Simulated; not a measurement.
# The valence band of ZnS as photoemission sees it, part 2 of 2

Wanted: projected DOS of ZnS, weighted into photoemission and X-ray emission spectra, at several levels of theory.

DFT, PBE, plane-wave PAW, default files, scalar-relativistic (the session's first sound run).

So far. Step 2 (Self-consistent run, DOS and bands): At this level the gap is 2.16 eV on the path.

The database entry behind the starting cell has ideal inner coordinates that were not refined, so it need not match the best structure at ambient conditions.

### 3. With r²SCAN

This step: DFT, r2SCAN, plane-wave PAW, default files, scalar-relativistic.

The run is repeated with r²SCAN on the same cell, to see how much the levels hang on the functional.

Input file input.yaml:

```yaml
crystal:
  lattice:
    - [3.812, 0.0, 0.0]
    - [-1.906, 3.3012888392, 0.0]
    - [0.0, 0.0, 18.68999]
  atoms:
    - { symbol: Zn, position: [0.3333333333, 0.6666666667, 0.83333] }
    - { symbol: Zn, position: [0.6666666667, 0.3333333333, 0.33333] }
    - { symbol: Zn, position: [0.6666666667, 0.3333333333, 0.66667] }
    - { symbol: Zn, position: [0.3333333333, 0.6666666667, 0.16667] }
    - { symbol: Zn, position: [0.0, 0.0, 0.5] }
    - { symbol: Zn, position: [0.0, 0.0, 0.0] }
    - { symbol: S, position: [0.3333333333, 0.6666666667, 0.95833] }
    - { symbol: S, position: [0.6666666667, 0.3333333333, 0.45833] }
    - { symbol: S, position: [0.6666666667, 0.3333333333, 0.79167] }
    - { symbol: S, position: [0.3333333333, 0.6666666667, 0.29167] }
    - { symbol: S, position: [0.0, 0.0, 0.625] }
    - { symbol: S, position: [0.0, 0.0, 0.125] }
kpoints:
  mp_grid: { grid: [6, 6, 2] }
  band_path:
    path:
      - [[0.0, 0.0, 0.0], [0.5, 0.0, 0.0], [0.333333, 0.333333, 0.0], [0.0, 0.0, 0.0], [0.0, 0.0, 0.5], [0.5, 0.0, 0.5], [0.333333, 0.333333, 0.5], [0.0, 0.0, 0.5]]
      - [[0.5, 0.0, 0.5], [0.5, 0.0, 0.0]]
      - [[0.333333, 0.333333, 0.5], [0.333333, 0.333333, 0.0]]
    npoints: 10
scf:
  occupations: { method: fermi_dirac, width: 0.02 }
  n_extra_bands: 28
hamiltonian:
  xc: r2scan
  pseudopotentials: { kind: paw }
output:
  forces: true
  stress: true
  dos:
    projected: true
    de: 0.05
    e_range: [-30, 12]
    nscf_kmesh: { grid: [12, 12, 2] }
  fatbands: true
```

The run is started by

```sh
dft run input.yaml --threads 4 --pin off --max-ram 8192MiB --backend cpu --events-out ev --progress --plain --runs-dir out
```

Run time: 2.2 min. Hardware: 4 threads of Arm Neoverse V2, shared host; peak memory 1.9 GiB; 8.9 min of CPU time.

This step gave:

```
free energy                                    : -25400.6857 eV
Fermi energy                                   : 6.969 eV
pressure                                       : -0.1083 GPa
gap on the k-mesh                              : 2.723 eV
share of occupied states in no projected shell : 0.0101 of the occupied states in the window
gap on the path                                : 2.723 eV
least direct gap on the path                   : 2.723 eV
```

The electronic bands at the labelled points (eV, zero at the valence-band maximum; v1 is the highest filled band, c1 the lowest empty one):

| point | v4 | v3 | v2 | v1 | c1 | c2 | c3 | c4 |
| --- | --- | --- | --- | --- | --- | --- | --- | --- |
| Γ | -0.25 | -0.02 | 0.00 | 0.00 | 2.72 | 3.72 | 3.78 | 3.85 |
| halfway | -0.80 | -0.80 | -0.52 | -0.46 | 4.12 | 4.41 | 4.78 | 4.78 |
| M | -1.30 | -1.30 | -1.12 | -0.90 | 3.85 | 3.94 | 4.01 | 4.30 |
| halfway | -1.64 | -1.48 | -1.34 | -1.29 | 4.37 | 4.75 | 4.82 | 4.97 |
| K | -1.95 | -1.59 | -1.53 | -1.53 | 4.82 | 4.82 | 4.83 | 5.80 |
| halfway | -1.19 | -1.14 | -0.91 | -0.56 | 4.79 | 4.88 | 4.89 | 5.53 |
| Γ | -0.25 | -0.02 | 0.00 | 0.00 | 2.72 | 3.72 | 3.78 | 3.85 |
| halfway | -0.15 | -0.15 | -0.02 | -0.02 | 2.86 | 3.53 | 3.74 | 3.82 |
| A | -0.07 | -0.07 | -0.07 | -0.07 | 3.17 | 3.17 | 3.78 | 3.78 |
| halfway | -0.70 | -0.70 | -0.55 | -0.55 | 4.31 | 4.31 | 4.65 | 4.65 |
| L | -1.24 | -1.24 | -1.01 | -1.01 | 3.77 | 3.77 | 4.26 | 4.26 |
| halfway | -1.71 | -1.71 | -1.25 | -1.25 | 4.43 | 4.43 | 5.10 | 5.10 |
| H | -1.75 | -1.75 | -1.60 | -1.60 | 5.04 | 5.04 | 5.18 | 5.18 |
| halfway | -1.21 | -1.21 | -0.65 | -0.65 | 4.81 | 4.81 | 5.17 | 5.17 |
| A | -0.07 | -0.07 | -0.07 | -0.07 | 3.17 | 3.17 | 3.78 | 3.78 |
| jump to L | -1.24 | -1.24 | -1.01 | -1.01 | 3.77 | 3.77 | 4.26 | 4.26 |
| halfway | -1.41 | -1.15 | -1.14 | -0.93 | 3.76 | 3.87 | 4.20 | 4.25 |
| M | -1.30 | -1.30 | -1.12 | -0.90 | 3.85 | 3.94 | 4.01 | 4.30 |
| jump to H | -1.75 | -1.75 | -1.60 | -1.60 | 5.04 | 5.04 | 5.18 | 5.18 |
| halfway | -1.88 | -1.63 | -1.56 | -1.56 | 4.90 | 4.90 | 4.92 | 5.54 |
| K | -1.95 | -1.59 | -1.53 | -1.53 | 4.82 | 4.82 | 4.83 | 5.80 |

Of the projections kept (Zn s, Zn d, S s, S p, not projected), the largest for each band there; the rest of the weight can lie on other orbitals:

| point | v4 | v3 | v2 | v1 | c1 | c2 | c3 | c4 |
| --- | --- | --- | --- | --- | --- | --- | --- | --- |
| Γ | S p 0.88 | S p 0.89 | S p 0.89 | S p 0.89 | Zn s 0.63 | Zn s 0.54 | Zn s 0.55 | Zn s 0.49 |
| M | S p 0.89 | S p 0.89 | S p 0.87 | S p 0.89 | not projected 0.63 | not projected 0.69 | not projected 0.53 | not projected 0.55 |
| K | S p 0.88 | S p 0.89 | S p 0.89 | S p 0.89 | not projected 0.73 | not projected 0.73 | not projected 0.69 | not projected 0.56 |
| Γ | S p 0.88 | S p 0.89 | S p 0.89 | S p 0.89 | Zn s 0.63 | Zn s 0.54 | Zn s 0.55 | Zn s 0.49 |
| A | S p 0.89 | S p 0.89 | S p 0.89 | S p 0.89 | Zn s 0.59 | Zn s 0.59 | Zn s 0.52 | Zn s 0.52 |
| L | S p 0.87 | S p 0.87 | S p 0.89 | S p 0.89 | not projected 0.63 | not projected 0.63 | not projected 0.51 | not projected 0.51 |

Maxima picked by a test of local sharpness, so broad peaks and shoulders can be missing; peaks within 0.45 eV of a curve's cut are left out. Valence peaks, by row:

| photon energy (eV) | binding energy (eV) | height (% of the maximum within 13 eV) | main shell | its share (%) |
| --- | --- | --- | --- | --- |
| 21.2 | 6.328 | 100 | Zn 3d | 76.27 |
| 21.2 | 4.678 | 26.05 | S 3p | 84.29 |
| 21.2 | 2.078 | 41.02 | S 3p | 95.64 |
| 21.2 | 1.228 | 45.89 | S 3p | 96.03 |
| 150 | 6.278 | 96 | Zn 3d | 98.6 |
| 150 | 6.028 | 100 | Zn 3d | 99.3 |
| 1487 | 12.68 | 16.81 | S 3s | 91.14 |
| 1487 | 6.278 | 96.37 | Zn 3d | 97.29 |
| 1487 | 6.028 | 100 | Zn 3d | 98.36 |
| 1487 | 4.678 | 8.582 | Zn 3d | 55.81 |
| 2150 | 12.68 | 27.1 | S 3s | 92.74 |
| 2150 | 6.278 | 96.55 | Zn 3d | 96.46 |
| 2150 | 6.028 | 100 | Zn 3d | 97.7 |
| 2150 | 4.678 | 10.29 | Zn 3d | 46.24 |
| 5415 | 12.68 | 96.46 | S 3s | 93.64 |
| 5415 | 6.278 | 97.28 | Zn 3d | 91.41 |
| 5415 | 6.028 | 100 | Zn 3d | 93.29 |
| 5415 | 4.678 | 22.75 | Zn 4s | 52.48 |
| 5415 | 2.878 | 10.42 | S 3p | 43.63 |
| 5415 | 2.128 | 11.31 | S 3p | 57.54 |

Spectra as before, but with a recipe of its own (widths, and in some runs the light), which changes peak heights and what is resolved: Gaussian 0.2 eV, Lorentzian 0.1 eV plus 0.03 times the binding energy, unpolarised light, analyser at 60°, Fermi edge at 300 K; some photon energies differ too.

The two runs compared:

| quantity | this run | base run | difference |
| --- | --- | --- | --- |
| gap on the path (eV) | 2.7225 | 2.1617 | 0.561 |
| least direct gap on the path (eV) | 2.7225 | 2.1617 | 0.561 |
| gap on the k-mesh (eV) | 2.7225 | 2.1617 | 0.561 |

One result that differs is the gap on the k-mesh, 2.72 eV against 2.16 eV.

At this level the gap is 2.72 eV on the path.

### 4. With LDA

This step: DFT, LDA, plane-wave PAW, default files, scalar-relativistic.

The run is repeated with LDA on the same cell, to see how much the levels hang on the functional.

input.yaml: that of step 3 with these lines changed.

```diff
@@ -30,3 +30,3 @@
 hamiltonian:
-  xc: r2scan
+  xc: lda
   pseudopotentials: { kind: paw }
```

Elapsed: 83 s, on 4 threads; peak memory 1.3 GiB; 5.5 min of CPU time.

Numbers from this step:

```yaml
free_energy: -24704.4481 eV
fermi_energy: 6.560 eV
pressure: -4.098 GPa
gap_on_the_k_mesh: 1.909 eV
share_of_occupied_states_in_no_projected_shell: 0.0113 of the occupied states in the window
gap_on_the_path: 1.909 eV
least_direct_gap_on_the_path: 1.909 eV
```

The electronic bands at the labelled points (eV, zero at the valence-band maximum; v1 is the highest filled band, c1 the lowest empty one):

```csv
point,v4,v3,v2,v1,c1,c2,c3,c4
Γ,-0.24,-0.03,0.00,0.00,1.91,3.00,3.04,3.12
halfway,-0.80,-0.79,-0.52,-0.45,3.39,3.73,4.13,4.13
M,-1.29,-1.28,-1.12,-0.89,3.22,3.35,3.39,3.66
halfway,-1.64,-1.47,-1.34,-1.28,3.81,4.14,4.16,4.30
K,-1.94,-1.57,-1.51,-1.51,4.22,4.22,4.23,5.18
halfway,-1.18,-1.14,-0.91,-0.55,4.11,4.14,4.21,4.90
Γ,-0.24,-0.03,0.00,0.00,1.91,3.00,3.04,3.12
halfway,-0.15,-0.15,-0.02,-0.02,2.07,2.79,3.02,3.10
A,-0.07,-0.07,-0.07,-0.07,2.42,2.42,3.05,3.05
halfway,-0.70,-0.70,-0.55,-0.55,3.59,3.59,4.02,4.02
L,-1.24,-1.24,-1.00,-1.00,3.14,3.14,3.65,3.65
halfway,-1.71,-1.71,-1.23,-1.23,3.82,3.82,4.48,4.48
H,-1.74,-1.74,-1.58,-1.58,4.48,4.48,4.57,4.57
halfway,-1.21,-1.21,-0.65,-0.65,4.09,4.09,4.52,4.52
A,-0.07,-0.07,-0.07,-0.07,2.42,2.42,3.05,3.05
jump to L,-1.24,-1.24,-1.00,-1.00,3.14,3.14,3.65,3.65
halfway,-1.41,-1.15,-1.13,-0.92,3.13,3.27,3.57,3.63
M,-1.29,-1.28,-1.12,-0.89,3.22,3.35,3.39,3.66
jump to H,-1.74,-1.74,-1.58,-1.58,4.48,4.48,4.57,4.57
halfway,-1.87,-1.61,-1.54,-1.54,4.31,4.31,4.32,4.92
K,-1.94,-1.57,-1.51,-1.51,4.22,4.22,4.23,5.18
```

Of the projections kept (Zn s, Zn d, S s, S p, not projected), the largest for each band there; the rest of the weight can lie on other orbitals:

```
point        v4        v3        v2        v1                  c1                  c2                  c3                  c4
    Γ  S p 0.89  S p 0.89  S p 0.89  S p 0.89           Zn s 0.63           Zn s 0.52           Zn s 0.53           Zn s 0.49
    M  S p 0.89  S p 0.89  S p 0.87  S p 0.89  not projected 0.40  not projected 0.62  not projected 0.69  not projected 0.56
    K  S p 0.88  S p 0.90  S p 0.90  S p 0.90  not projected 0.69  not projected 0.69  not projected 0.66  not projected 0.45
    Γ  S p 0.89  S p 0.89  S p 0.89  S p 0.89           Zn s 0.63           Zn s 0.52           Zn s 0.53           Zn s 0.49
    A  S p 0.89  S p 0.89  S p 0.89  S p 0.89           Zn s 0.56           Zn s 0.56           Zn s 0.51           Zn s 0.51
    L  S p 0.87  S p 0.87  S p 0.89  S p 0.89  not projected 0.57  not projected 0.57  not projected 0.51  not projected 0.51
```

Maxima picked by a test of local sharpness, so broad peaks and shoulders can be missing; peaks within 0.45 eV of a curve's cut are left out. Valence peaks, by row:

| photon energy (eV) | binding energy (eV) | height (% of the maximum within 13 eV) | main shell | its share (%) |
| --- | --- | --- | --- | --- |
| 21.2 | 6.285 | 100 | Zn 3d | 63.5 |
| 21.2 | 4.635 | 40.61 | S 3p | 94.39 |
| 21.2 | 1.385 | 82.59 | S 3p | 98.26 |
| 150 | 12.14 | 4.842 | S 3s | 77.94 |
| 150 | 6.185 | 100 | Zn 3d | 98.68 |
| 400 | 12.14 | 5.892 | S 3s | 81.1 |
| 400 | 6.185 | 100 | Zn 3d | 98.85 |
| 1487 | 12.14 | 25.29 | S 3s | 92.56 |
| 1487 | 6.185 | 100 | Zn 3d | 97.61 |
| 1487 | 4.635 | 7.011 | Zn 3d | 40.67 |
| 5415 | 12.14 | 100 | S 3s | 93.85 |
| 5415 | 6.185 | 55.78 | Zn 3d | 89 |
| 5415 | 4.635 | 16.32 | Zn 4s | 64.8 |

Spectra as before, but with a recipe of its own (widths, and in some runs the light), which changes peak heights and what is resolved: Gaussian 0.6 eV, Lorentzian 0.1 eV plus 0 times the binding energy, linear light, analyser at 0°, Fermi edge at 77 K; some photon energies differ too.

The two runs compared:

```
                         quantity  this run  base run  difference
             gap on the path (eV)     1.909    2.1617      -0.253
least direct gap on the path (eV)     1.909    2.1617      -0.253
           gap on the k-mesh (eV)    1.9090    2.1617      -0.253
```

One result that differs is the gap on the path, 1.91 eV against 2.16 eV.

At this level the gap is 1.91 eV on the path.

### 5. Norm-conserving files

This step: DFT, PBE, plane waves, norm-conserving files, scalar-relativistic.

Norm-conserving files need a higher cutoff and test the potentials from another side.

input.yaml: that of step 4 with these lines changed.

```diff
@@ -30,4 +30,4 @@
 hamiltonian:
-  xc: lda
-  pseudopotentials: { kind: paw }
+  xc: pbe
+  pseudopotentials: { kind: nc }
 output:
```

Wall time 8.3 min (4 threads); peak memory 5.6 GiB; 33 min of CPU time.

Numbers from this step:

| Quantity | Value |
| --- | --- |
| free energy | -35931.4887 eV |
| Fermi energy | 8.495 eV |
| pressure | 2.117 GPa |
| gap on the k-mesh | 2.165 eV |
| share of occupied states in no projected shell | 0.0114 of the occupied states in the window |
| gap on the path | 2.165 eV |
| least direct gap on the path | 2.165 eV |

The electronic bands at the labelled points (eV, zero at the valence-band maximum; v1 is the highest filled band, c1 the lowest empty one):

| point | v4 | v3 | v2 | v1 | c1 | c2 | c3 | c4 |
| --- | --- | --- | --- | --- | --- | --- | --- | --- |
| Γ | -0.24 | -0.02 | 0.00 | 0.00 | 2.17 | 3.21 | 3.26 | 3.34 |
| halfway | -0.78 | -0.78 | -0.51 | -0.45 | 3.60 | 3.95 | 4.33 | 4.34 |
| M | -1.27 | -1.26 | -1.09 | -0.88 | 3.44 | 3.57 | 3.61 | 3.88 |
| halfway | -1.60 | -1.44 | -1.31 | -1.25 | 4.01 | 4.33 | 4.37 | 4.49 |
| K | -1.90 | -1.54 | -1.49 | -1.49 | 4.43 | 4.43 | 4.43 | 5.34 |
| halfway | -1.16 | -1.12 | -0.89 | -0.54 | 4.30 | 4.33 | 4.41 | 5.06 |
| Γ | -0.24 | -0.02 | 0.00 | 0.00 | 2.17 | 3.21 | 3.26 | 3.34 |
| halfway | -0.15 | -0.15 | -0.02 | -0.02 | 2.31 | 3.00 | 3.25 | 3.32 |
| A | -0.07 | -0.07 | -0.07 | -0.07 | 2.64 | 2.64 | 3.28 | 3.28 |
| halfway | -0.69 | -0.69 | -0.54 | -0.54 | 3.80 | 3.80 | 4.23 | 4.23 |
| L | -1.22 | -1.22 | -0.99 | -0.99 | 3.37 | 3.37 | 3.85 | 3.85 |
| halfway | -1.67 | -1.67 | -1.21 | -1.21 | 4.03 | 4.03 | 4.67 | 4.67 |
| H | -1.70 | -1.70 | -1.55 | -1.55 | 4.67 | 4.67 | 4.76 | 4.76 |
| halfway | -1.18 | -1.18 | -0.64 | -0.64 | 4.28 | 4.28 | 4.71 | 4.71 |
| A | -0.07 | -0.07 | -0.07 | -0.07 | 2.64 | 2.64 | 3.28 | 3.28 |
| jump to L | -1.22 | -1.22 | -0.99 | -0.99 | 3.37 | 3.37 | 3.85 | 3.85 |
| halfway | -1.38 | -1.12 | -1.11 | -0.91 | 3.36 | 3.49 | 3.78 | 3.84 |
| M | -1.27 | -1.26 | -1.09 | -0.88 | 3.44 | 3.57 | 3.61 | 3.88 |
| jump to H | -1.70 | -1.70 | -1.55 | -1.55 | 4.67 | 4.67 | 4.76 | 4.76 |
| halfway | -1.83 | -1.59 | -1.52 | -1.52 | 4.51 | 4.51 | 4.51 | 5.10 |
| K | -1.90 | -1.54 | -1.49 | -1.49 | 4.43 | 4.43 | 4.43 | 5.34 |

Of the projections kept (Zn s, Zn d, S s, S p, not projected), the largest for each band there; the rest of the weight can lie on other orbitals:

| point | v4 | v3 | v2 | v1 | c1 | c2 | c3 | c4 |
| --- | --- | --- | --- | --- | --- | --- | --- | --- |
| Γ | S p 0.89 | S p 0.89 | S p 0.89 | S p 0.89 | Zn s 0.63 | Zn s 0.53 | Zn s 0.53 | Zn s 0.49 |
| M | S p 0.89 | S p 0.89 | S p 0.87 | S p 0.89 | Zn s 0.40 | not projected 0.62 | not projected 0.70 | not projected 0.55 |
| K | S p 0.87 | S p 0.89 | S p 0.89 | S p 0.89 | not projected 0.68 | not projected 0.68 | not projected 0.66 | not projected 0.44 |
| Γ | S p 0.89 | S p 0.89 | S p 0.89 | S p 0.89 | Zn s 0.63 | Zn s 0.53 | Zn s 0.53 | Zn s 0.49 |
| A | S p 0.89 | S p 0.89 | S p 0.89 | S p 0.89 | Zn s 0.57 | Zn s 0.57 | Zn s 0.51 | Zn s 0.51 |
| L | S p 0.87 | S p 0.87 | S p 0.89 | S p 0.89 | not projected 0.56 | not projected 0.56 | not projected 0.49 | not projected 0.49 |

This run's widths, added to any smearing of the DOS itself: Gaussian 0.15 eV, Lorentzian 0.05 eV plus 0.03 an eV of depth. Intensity against binding energy, zero at the valence-band maximum; values in % of the maximum within 13 eV:

| binding energy (eV) | 21.2 eV | 60 eV | 100 eV | 1486.7 eV | 5950 eV |
| --- | --- | --- | --- | --- | --- |
| -1 | 0.382 | 0.109 | 0.104 | 0.118 | 0.170 |
| 0 | 3.51 | 0.473 | 0.431 | 0.490 | 0.640 |
| 1 | 47.3 | 5.17 | 4.60 | 5.37 | 7.34 |
| 2 | 45.5 | 5.14 | 4.57 | 5.53 | 8.95 |
| 3 | 26.1 | 3.60 | 3.26 | 4.10 | 8.06 |
| 4 | 14.4 | 3.56 | 3.33 | 4.46 | 11.4 |
| 5 | 13.9 | 5.64 | 5.48 | 6.23 | 10.5 |
| 6 | 86.8 | 93.6 | 93.5 | 93.6 | 72.7 |
| 7 | 4.52 | 4.27 | 4.25 | 4.31 | 3.74 |
| 8 | 1.02 | 0.948 | 0.938 | 1.00 | 1.18 |
| 9 | 0.461 | 0.442 | 0.429 | 0.532 | 1.04 |
| 10 | 0.268 | 0.307 | 0.282 | 0.493 | 1.65 |
| 11 | - | 0.423 | 0.341 | 1.05 | 5.10 |
| 12 | - | 5.14 | 3.68 | 16.4 | 88.6 |
| 13 | - | 1.18 | 0.835 | 3.95 | 22.5 |
| 14 | - | 0.196 | 0.154 | 0.528 | 2.70 |

Spectra as before, but with a recipe of its own (widths, and in some runs the light), which changes peak heights and what is resolved: Gaussian 0.15 eV, Lorentzian 0.05 eV plus 0.03 times the binding energy, unpolarised light, analyser at 90°, Fermi edge at 77 K; some photon energies differ too.

The two runs compared:

```
                         quantity  this run  base run  difference
             gap on the path (eV)    2.1653    2.1617     0.00360
least direct gap on the path (eV)    2.1653    2.1617     0.00360
           gap on the k-mesh (eV)    2.1653    2.1617     0.00363
```

The gap on the path, least direct gap on the path and gap on the k-mesh move by 0.00 eV at most against the base run, so this change doesn't matter for them.

### 6. What came out

* least gap on the mesh and the path: 2.16 eV
* strongest listed peak within 13 eV of the zero, at 1486.7 eV: 5.9 eV binding, mostly Zn 3d
* strongest listed peak within 13 eV of the zero, at 21.2 eV: 6.2 eV binding, mostly Zn 3d
* Zn 3d centre of the filled part: -5.84 eV (10.0 states an atom)
* PBE (84 s on 4 threads): gap 2.16 eV, highest Al Kα peak within 13 eV at 5.9 eV (Zn 3d)
* r²SCAN (2.2 min on 4 threads): gap 2.72 eV, highest Al Kα peak within 13 eV at 6.0 eV (Zn 3d)
* LDA (83 s on 4 threads): gap 1.91 eV, highest Al Kα peak within 13 eV at 6.2 eV (Zn 3d)
* norm-conserving files (8.3 min on 4 threads): gap 2.17 eV, highest Al Kα peak within 13 eV at 5.9 eV (Zn 3d)

**Reading.** ZnS is an insulator or semiconductor at the base level (gap 2.16 eV), and its valence spectrum changes with photon energy as the shells' cross sections do. At 21.2 eV the valence spectrum has its highest listed peaks within 10.6 eV at 1.2 eV (S 3p), 2.1 eV (S 3p), 5.9 eV (Zn 3d) and 6.2 eV (Zn 3d). At 1486.7 eV the valence spectrum has its highest listed peaks within 13 eV at 5.9 eV (Zn 3d) and 6.2 eV (Zn 3d). The shell named is the one with most of the intensity, cross sections included, not always the one with most states there. In the main run, from 1486.7 eV towards hard X-rays the S 3s share grows by 37 points, as its cross section falls more slowly with photon energy than those of the shells it gains on. With r²SCAN, the gap on the path moves from 2.16 to 2.72 eV. With LDA, the gap on the path moves from 2.16 to 1.91 eV. With potentials nc, the gap on the path stays within 0.02 eV. At 21.2 eV the area is led by S 3p (59 %), at 8047.8 eV by S 3s (50 %), a shell that the model's window at 21.2 eV leaves out. These are Kohn–Sham levels; self-energy shifts and satellites are missing. Semilocal functionals underbind filled localised shells, so the Zn 3d peak should lie deeper in a measurement, and spin–orbit coupling splits d and f lines of heavy atoms. Each run has its own recipe for the spectra (widths, photon energies, in some runs the light), so peak heights and places can differ between runs for that reason too. Semilocal Kohn–Sham gaps are too small as a rule.

[Logs are printed without paths, hosts, clocks, repeated set-up lines and the standing remarks that a program may print on its own settings, such as how far it seeks lower states.]

[Hosts, paths, dates, database ids (printed as entryN), source tags and the programs' standing remarks are cut or masked in the printed files.]

[Maps of the electrostatic potential energy from the program leave out the sawtooth potential of an applied field or a dipole correction, so their vacuum need not be flat; work functions include it.]

[Peak lists hold at most the 14 tallest peaks of each spectrum; further lines can be left out.]
